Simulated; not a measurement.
## C (Fd-3m): Ga_C, q = +1

Aim: the structure, spin and electronic states of Ga_C in C (Fd-3m) with charge +1. The model is a cell of 128 host atoms with 1 C taken out and 1 Ga put in.

Method: plane-wave PAW DFT, PBEsol; relaxation and single points of a defect supercell at fixed charge in a uniform background.

This is a report of a sequence of runs, with most program output left out.

**1. Starting point**

The cell holds 128 atoms: 127 C and 1 Ga. Its edges and angles: a = 10.052 Å, b = 10.052 Å, c = 10.052 Å, α = 60.0°, β = 60.0°, γ = 60.0°. It derives from C (space group Fd-3m). Nearest the centre at fractional (0.500, 0.500, 0.500): Ga85 at 0.00 Å, C86 at 1.54 Å, C54 at 1.54 Å, C78 at 1.54 Å, C84 at 1.54 Å, C53 at 2.51 Å, C55 at 2.51 Å, C83 at 2.51 Å. The cell carries charge +1.

The host's dielectric constants go in as inputs: 5.87 for the electrons alone, 5.87 with the ions, from a response run on this crystal (DFPT, PBEsol) at that run's own cell.

The cell's shortest repeat is 10.1 Å.

**2. Geometry, PBEsol**

Random displacements of about 0.05 Å break the site symmetry at the start, so that the relaxation can reach a distorted minimum if there is one. Forces are taken at one point at (¼, ¼, ¼). The cell holds 1 electron fewer than the neutral one, with a uniform background that keeps it neutral on the whole.

The input, qp1.relax/input.yaml:

```yaml
crystal:
  lattice:
    - [0.0, 7.10752372, 7.10752372]
    - [7.10752372, 0.0, 7.10752372]
    - [7.10752372, 7.10752372, 0.0]
  atoms:
    - { symbol: C, position: [0.0, 0.0, 0.0] }
    - { symbol: C, position: [0.0625, 0.0625, 0.0625] }
[... 19 atom lines left out ...]
    - { symbol: C, position: [0.0625, 0.5625, 0.5625] }
[... 1 atom line left out ...]
    - { symbol: C, position: [0.0625, 0.5625, 0.8125] }
[... 21 atom lines left out ...]
    - { symbol: C, position: [0.3125, 0.3125, 0.5625] }
    - { symbol: C, position: [0.25, 0.25, 0.75] }
    - { symbol: C, position: [0.3125, 0.3125, 0.8125] }
[... 3 atom lines left out ...]
    - { symbol: C, position: [0.3125, 0.5625, 0.3125] }
    - { symbol: C, position: [0.25, 0.5, 0.5] }
    - { symbol: C, position: [0.3125, 0.5625, 0.5625] }
    - { symbol: C, position: [0.25, 0.5, 0.75] }
    - { symbol: C, position: [0.3125, 0.5625, 0.8125] }
[... 2 atom lines left out ...]
    - { symbol: C, position: [0.25, 0.75, 0.25] }
    - { symbol: C, position: [0.3125, 0.8125, 0.3125] }
    - { symbol: C, position: [0.25, 0.75, 0.5] }
    - { symbol: C, position: [0.3125, 0.8125, 0.5625] }
    - { symbol: C, position: [0.25, 0.75, 0.75] }
[... 6 atom lines left out ...]
    - { symbol: C, position: [0.5625, 0.0625, 0.5625] }
[... 1 atom line left out ...]
    - { symbol: C, position: [0.5625, 0.0625, 0.8125] }
[... 3 atom lines left out ...]
    - { symbol: C, position: [0.5625, 0.3125, 0.3125] }
    - { symbol: C, position: [0.5, 0.25, 0.5] }
    - { symbol: C, position: [0.5625, 0.3125, 0.5625] }
    - { symbol: C, position: [0.5, 0.25, 0.75] }
    - { symbol: C, position: [0.5625, 0.3125, 0.8125] }
[... 1 atom line left out ...]
    - { symbol: C, position: [0.5625, 0.5625, 0.0625] }
    - { symbol: C, position: [0.5, 0.5, 0.25] }
    - { symbol: C, position: [0.5625, 0.5625, 0.3125] }
    - { symbol: Ga, position: [0.5, 0.5, 0.5] }
    - { symbol: C, position: [0.5625, 0.5625, 0.5625] }
    - { symbol: C, position: [0.5, 0.5, 0.75] }
    - { symbol: C, position: [0.5625, 0.5625, 0.8125] }
[... 1 atom line left out ...]
    - { symbol: C, position: [0.5625, 0.8125, 0.0625] }
    - { symbol: C, position: [0.5, 0.75, 0.25] }
    - { symbol: C, position: [0.5625, 0.8125, 0.3125] }
    - { symbol: C, position: [0.5, 0.75, 0.5] }
    - { symbol: C, position: [0.5625, 0.8125, 0.5625] }
[... 7 atom lines left out ...]
    - { symbol: C, position: [0.8125, 0.0625, 0.5625] }
[... 4 atom lines left out ...]
    - { symbol: C, position: [0.75, 0.25, 0.25] }
    - { symbol: C, position: [0.8125, 0.3125, 0.3125] }
    - { symbol: C, position: [0.75, 0.25, 0.5] }
    - { symbol: C, position: [0.8125, 0.3125, 0.5625] }
    - { symbol: C, position: [0.75, 0.25, 0.75] }
[... 2 atom lines left out ...]
    - { symbol: C, position: [0.8125, 0.5625, 0.0625] }
    - { symbol: C, position: [0.75, 0.5, 0.25] }
    - { symbol: C, position: [0.8125, 0.5625, 0.3125] }
    - { symbol: C, position: [0.75, 0.5, 0.5] }
[... 5 atom lines left out ...]
    - { symbol: C, position: [0.75, 0.75, 0.25] }
[... 4 atom lines left out ...]
    - { symbol: C, position: [0.8125, 0.8125, 0.8125] }
  host:
    repeats: [4, 4, 4]
    atoms:
      - { symbol: C, position: [0.0, 0.0, 0.0] }
      - { symbol: C, position: [0.25, 0.25, 0.25] }
total_charge: 1
basis:
  ecutwfc: 420
  xc_grid: 2
hamiltonian:
  xc: pbesol
  pseudopotentials: { kind: paw, paw: { folder: soft_1 }, xc_functional: pbe }
kpoints:
  mp_grid: { grid: [1, 1, 1], shift: [0.25, 0.25, 0.25] }
scf:
  occupations: { method: fixed }
  max_iter: 80
output:
  forces: true
  charged_corrections:
    epsilon: 5.87
    static_epsilon: 5.87
    defect_position: [0.5, 0.5, 0.5]
relax:
  f_tol: 0.02
  max_steps: 80
  random_displacement: { amplitude: 0.05, seed: 3444 }
checkpoint:
  write: "../qp1.relax.run"
  compress: false
  write_wavefunctions: true
  write_every: 100000
```

The run is started by

```sh
$ dft run input.yaml --threads 4 --pin off --max-ram 7536MiB --backend cpu --events-out ev --progress --plain --runs-dir out
```

The job ended after 80 s (4 threads of Arm Neoverse V1, shared host; peak memory 1.6 GiB).

Residual by cycle:

cycle, log10 residual and a bar from the least value:
```
        1        2.1 ##############################
        8       -0.5 ################
       15       -1.3 ###########
       23       -0.7 ##############
       30       -0.6 ###############
       37       -1.2 ###########
       44       -0.8 ##############
       51       -2.8 ###
       58       -2.4 #####
       66       -2.0 #######
       73       -2.7 ###
       80       -3.3
```

After 80 cycles the residual stands at 4.9e-4, against 0.041 at cycle 41 and a least value of 2.0e-4. The cap of 80 cycles in the input ended the loop.

The program's message: “Error: did not converge after 80 iterations: dr2 = 4.91e-4 (threshold 1.00e-5), under the density mixer `msr1`, which `scf.mixing.algorithm: auto` chose by the deck's other keys (type `scf.mixing.algo …”

**3. Relaxing the atoms**

Run again with a Fermi–Dirac width of 0.01 eV in place of fixed occupations.

qp1.relax_smeared/input.yaml, as its differences from qp1.relax/input.yaml of step 2:

```diff
@@ -84,3 +84,3 @@
 scf:
-  occupations: { method: fixed }
+  occupations: { method: fermi_dirac, width: 0.01 }
   max_iter: 80
@@ -97,3 +97,3 @@
 checkpoint:
-  write: "../qp1.relax.run"
+  write: "../qp1.relax_smeared.run"
   compress: false
```

Wall time 4.4 min (4 threads); peak memory 1.9 GiB; 16 min of CPU time.

Relaxation path:

```csv
step,energy less that of the first step (eV),largest force component (eV/Å)
1,0.0000,12.4489
2,-12.3052,5.1161
3,-15.0331,3.7292
4,-15.5135,0.5533
5,-14.5312,3.2986
6,-15.5449,0.2679
7,-14.7692,2.0391
8,-15.5614,0.2595
9,-15.3543,1.6034
10,-15.5734,0.1003
11,-15.5739,0.0692
12,-15.5743,0.0132
13,-15.5743,0.0132
```

Relaxation steps 5, 7, 9 were tried and not accepted.

The atoms that moved most (Å, from the sites as typed, ahead of the random displacement):

```csv
atom,dx,dy,dz,length
C78,-0.165,0.137,-0.166,0.271
C54,0.133,-0.125,-0.174,0.252
C84,-0.173,-0.125,0.133,0.251
C86,0.140,0.145,0.140,0.245
C115,-0.041,-0.024,0.046,0.067
C55,0.046,-0.024,-0.041,0.066
C93,0.042,0.023,0.042,0.064
C87,0.042,0.032,0.024,0.058
```

The largest force component ends at 0.0132 eV/Å, within the tolerance of 0.02 eV/Å. The energy fell by 15.57 eV, counted from the randomly displaced start.

Neighbours of Ga85 at the end:

```csv
atom,distance (Å)
C86,1.763
C84,1.779
C54,1.780
C78,1.850
C61,2.514
C91,2.514
C93,2.534
C109,2.552
C79,2.554
C117,2.558
C87,2.559
C83,2.568
C53,2.568
C115,2.575
C55,2.576
C77,2.587
```

**4. Levels and charges at this geometry**

The relaxed structure is kept and the sampling changed to a 2×2×2 shifted mesh. This run also reports how far each state near the gap is spread.

The sampling is now a 2×2×2 shifted mesh.

The input, qp1.point/input.yaml:

```yaml
crystal:
  checkpoint: "../qp1.relax_smeared.run"
  host: checkpoint
total_charge: 1
basis:
  ecutwfc: 420
  xc_grid: 2
hamiltonian:
  xc: pbesol
  pseudopotentials: { kind: paw, paw: { folder: soft_1 }, xc_functional: pbe }
kpoints:
  mp_grid: { grid: [2, 2, 2], shift: [0.5, 0.5, 0.5] }
scf:
  occupations: { method: fermi_dirac, width: 0.01 }
  max_iter: 80
output:
  forces: true
  eigenvalues: true
  charged_corrections:
    epsilon: 5.87
    static_epsilon: 5.87
    defect_position: [0.5, 0.5, 0.5]
  eigenstates: { localisation: true }
  populations: true
  band_densities: [{ bands: [v1, v1] }, { bands: [c1, c1] }]
  write_density: true
  write_potential: true
  volumetric_format: npy
checkpoint:
  read: "../qp1.relax_smeared.run"
  write: "../qp1.point.run"
  compress: false
  write_wavefunctions: false
  write_every: 100000
```

The job ended after 2.6 min (4 threads; peak memory 4.9 GiB).

Under PBEsol at a 2×2×2 shifted mesh the largest force component on this structure is 0.82 eV/Å, so it isn't at rest in these settings.

States next to the filling edge at the first k-point, on the run's own zero (eigenstates.tsv). The participation number counts the atoms that a state is spread over, of 128; bands count from 0.

```
spin  band  energy (eV)  occupation  participation  largest share on  share
both   253       12.304        2.00          108.5                C2   0.02
both   254       12.373        2.00          105.6               C10   0.02
both   255       12.685        2.00           94.3               C86   0.04
both   256       13.039        2.00           60.9               C84   0.06
both   257       13.111        2.00           66.3               C78   0.08
both   258       13.585        2.00           13.3               C86   0.23
both   259       13.837        0.01           26.2               C84   0.11
both   260       14.105        0.00           23.2               C78   0.16
both   261       18.188        0.00          111.9               C77   0.02
both   262       18.202        0.00          115.5               C52   0.01
both   263       18.239        0.00          118.1              C128   0.02
```

Valence electrons by atom (Löwdin), nearest atoms first, with the excess over far atoms of the same element, which can also hold differences between inequivalent host sites (the log counts sites from 0):

| atom | distance from the centre (Å) | electrons | excess |
| --- | --- | --- | --- |
| Ga85 | 0.04 | 12.248 | - |
| C86 | 1.78 | 4.264 | 0.283 |
| C84 | 1.79 | 4.199 | 0.218 |
| C54 | 1.79 | 4.197 | 0.217 |
| C78 | 1.81 | 4.114 | 0.134 |
| C109 | 2.52 | 3.968 | -0.013 |
| C79 | 2.52 | 3.968 | -0.013 |
| C61 | 2.54 | 3.967 | -0.014 |

Smooth density of the highest filled band in the ac plane at fractional y = 0.500, through the centre, with atoms of C and Ga within 0.45 Å of it.

Ten steps, logarithmic in the rise over the least value, from '_' (0.00 Å⁻³) to '@' (0.12 Å⁻³), each cell a mean:
```
****==..____..::--..____::++**++--::..__..----....::::::
++**==..______::::..______--++++==::____..--==::______::
==++--::::..__::::::..__::--======--..__..::----..____::
------++**++--::----::::--++****==::::....::--..::::....
::::==**####**====----====**####**==::::::------------::
::::::==++****++++--..--++******++==::::--------::------
::--..__..::==##**--__..::++##**==::____..::--..........
::::..__..--++**++::::--::::==++++==::____::::..______..
--::..::..--++++--++****++******==++==::..----::::::..::
==----++==--++++==%%@@%%####%%@@%%==++++--++**==--==--::
++++==**##**++**++##@@%%##%%##%%@@##++**++**##**==++++==
++**====**##****++==######@@@@%%%%##++++****####++==++**
==++==::--++++++**----****%%@@%%####++::++****++==::--++
::--::..__..::--++==..--++**######**++::::====--::..__..
..::..________::==--..__::++##@@@@##++::__::----..______
......__....__..----::::::::++%%@@##==..::::::--::..____
::::....::::::::::----==++**++==**++--++**++==----::::::
::::......::::::::..::--==++****++++++**##**==--::::::::
----..______..::--..____::++****==++++++==**##++..____..
::--..________::::..____::++####==::--::::**%%**==..____
..::..________..::..____..--++##**--..__..++####==..____
......__....__......__..::----++++--..____::++++--::--::
--......::--::::::....::--++++++--::::::::::::::--++****
==--::....::--::::......::==++++==--::::::::::::==++****
```
Columns run along a (10.1 Å), rows up along c (10.1 Å). Atoms in or near the plane, at fractional coordinates: C at (0.00, 0.00), C at (0.00, 0.25), C at (0.00, 0.50), C at (0.00, 0.75), C at (0.25, 0.00), C at (0.25, 0.25), C at (0.24, 0.50), C at (0.24, 0.75), C at (0.50, 0.00), C at (0.50, 0.24), Ga at (0.50, 0.50), C at (0.50, 0.75), C at (0.75, 0.00), C at (0.75, 0.24) and more.

Smooth density of the lowest empty band in the ac plane at fractional y = 0.500, through the centre, with atoms of C and Ga within 0.45 Å of it.

Ten steps, logarithmic in the rise over the least value, from '0' (0.00 Å⁻³) to '9' (0.11 Å⁻³), each cell a mean:
```
1100001210001343110012100001
1110000111000233210002210000
1233100011101233320002332000
1245421112211455431002343200
1135542321222466542112343321
2112333432123455431122222222
1100012320001454200012100001
1110011222111124431001110000
1232012256533455444202222100
2345313358753578754313543211
3345543447764667864434664332
4433555544665997764355654244
3321244331355797553144443123
1110011121034554432113211001
0110000011102467652001221000
0011000012210147874101122100
1000111111112344664213211111
1100011210001355322234320012
1100001110002454332123310001
0100000110001355211013431000
0110000001000245520002443100
0011000001101234542001454200
0001101100111343332101233211
1100011110012344211112111111
```
Columns run along a (10.1 Å), rows up along c (10.1 Å). Atoms in or near the plane, at fractional coordinates: C at (0.00, 0.00), C at (0.00, 0.25), C at (0.00, 0.50), C at (0.00, 0.75), C at (0.25, 0.00), C at (0.25, 0.25), C at (0.24, 0.50), C at (0.24, 0.75), C at (0.50, 0.00), C at (0.50, 0.24), Ga at (0.50, 0.50), C at (0.50, 0.75), C at (0.75, 0.00), C at (0.75, 0.24) and more.

Valence density in the ac plane at fractional y = 0.500, through the centre, with atoms of C and Ga within 0.45 Å of it. It is the smooth field of the valence electrons, not physical close to the nuclei.

Values in e/Å³, 13 rows by 16 columns, each cell a mean:
```
 2  1  0  1  1  1  0  1  2  1  0  1  2  1  0  1
 1  1  0  0  1  1  0  0  1  1  0  0  1  1  0  0
 1  1  1  1  1  1  1  1  1  1  1  1  1  1  1  1
 2  1  0  1  2  1  0  1  2  1  0  1  2  1  0  1
 1  1  0  0  1  1  0  0  1  1  0  0  1  1  0  0
 1  1  1  1  1  1  1  4  3  1  1  1  1  1  1  1
 2  1  1  1  2  1  1  9 18  1  1  1  2  1  1  1
 1  1  0  0  1  1  0  0  2  1  0  0  1  1  0  0
 1  1  1  1  1  1  1  1  1  1  1  1  1  1  1  1
 2  1  1  1  2  1  1  1  2  1  1  2  2  1  1  1
 1  1  0  1  1  1  0  1  1  1  0  1  1  1  0  1
 1  1  1  1  1  1  1  1  1  1  1  0  1  1  1  1
 2  1  1  2  2  1  1  2  2  1  1  2  2  1  1  2
```
Columns run along a (10.1 Å), rows up along c (10.1 Å). Atoms in or near the plane, at fractional coordinates: C at (0.00, 0.00), C at (0.00, 0.25), C at (0.00, 0.50), C at (0.00, 0.75), C at (0.25, 0.00), C at (0.25, 0.25), C at (0.24, 0.50), C at (0.24, 0.75), C at (0.50, 0.00), C at (0.50, 0.24), Ga at (0.50, 0.50), C at (0.50, 0.75), C at (0.75, 0.00), C at (0.75, 0.24) and more.

From the caveats of place-levels on the PBEsol run of this state at a 2×2×2 shifted mesh, each cut to its opening words:

- charge +1: it parts from the run at its places by a charge that spreads by about 2.3 Å along one vector (1.4 Å or more is wide), by its potential at epsilon 5.87, taken [...]
- charge +1: a band-filling correction moves a carrier to the host's band edge, which changes its energy by -0.083 eV
- charge +1: its alignment with the host at atomic sites is doubtful: the mean over the far sites moves by +0.0509 eV from their farther parts to their nearer, more than [...]

**5. Summary of results**

- charge: +1
- total moment: none, the run has no spin polarisation
- energy gained in the first finished relaxation of this state as set up: 15.57 eV, from the randomly displaced start
- largest displacement from the ideal sites: 0.27 Å
- neighbours of Ga85: C 1.76, C 1.78, C 1.78, C 1.85, C 2.51, C 2.51, C 2.53, C 2.55, C 2.55, C 2.56, C 2.56, C 2.57, C 2.57 Å
- move of Ga85 off its site: 0.04 Å
- states at the filling edge: highest filled above lowest empty

**Reading.** At charge +1 the cell relaxes by 15.57 eV from its start (a figure that depends in part on that start) in its first finished relaxation; after the last one (PBEsol) atoms stand up to 0.27 Å from the ideal sites. place-levels (PBEsol) holds charge +1 at 0 μB (lowest) and 2 μB (0.05 eV over the lowest), and puts (+1/0) at -0.04 eV (with band filling) above the valence top, with a gap of 4.02 eV. The energy fell by 15.574 eV from the randomly displaced start; against the sites as typed, C78 ends farthest off, by 0.27 Å. Against a neutral run at the same places, place-levels reads the difference in charge as wide (2.29 Å where it is widest against the cell, wide from 1.42 Å); the carrier so read can be that of either run. Under PBEsol at a 2×2×2 shifted mesh, the highest filled level lies above the lowest empty one, over k-points or spin channels, under a smearing of 0.01 eV. Under PBEsol at a 2×2×2 shifted mesh, the place-levels run that reads this state adds a band-filling term of -0.08 eV, which it does where it finds carriers beyond a band edge of the host. Fixed occupations did not converge here, and a width of 0.01 eV did. Limits: PBEsol makes the gap too small and tends to spread out bound carriers; force components of up to 0.82 eV/Å remain in a run at the final settings.

[Logs are printed without paths, hosts, clocks, repeated set-up lines and the standing remarks that a program may print on its own settings, such as how far it seeks lower states.]

[Hosts, paths, dates, database ids (printed as entryN), source tags and the programs' standing remarks are cut or masked in the printed files.]

[A defect's name tells the site on which it was built; relaxed atoms can leave that site.]

[For some hosts the program warned that the k-mesh of the response run may be too coarse for force constants and the static dielectric constant; such warnings are not shown here.]
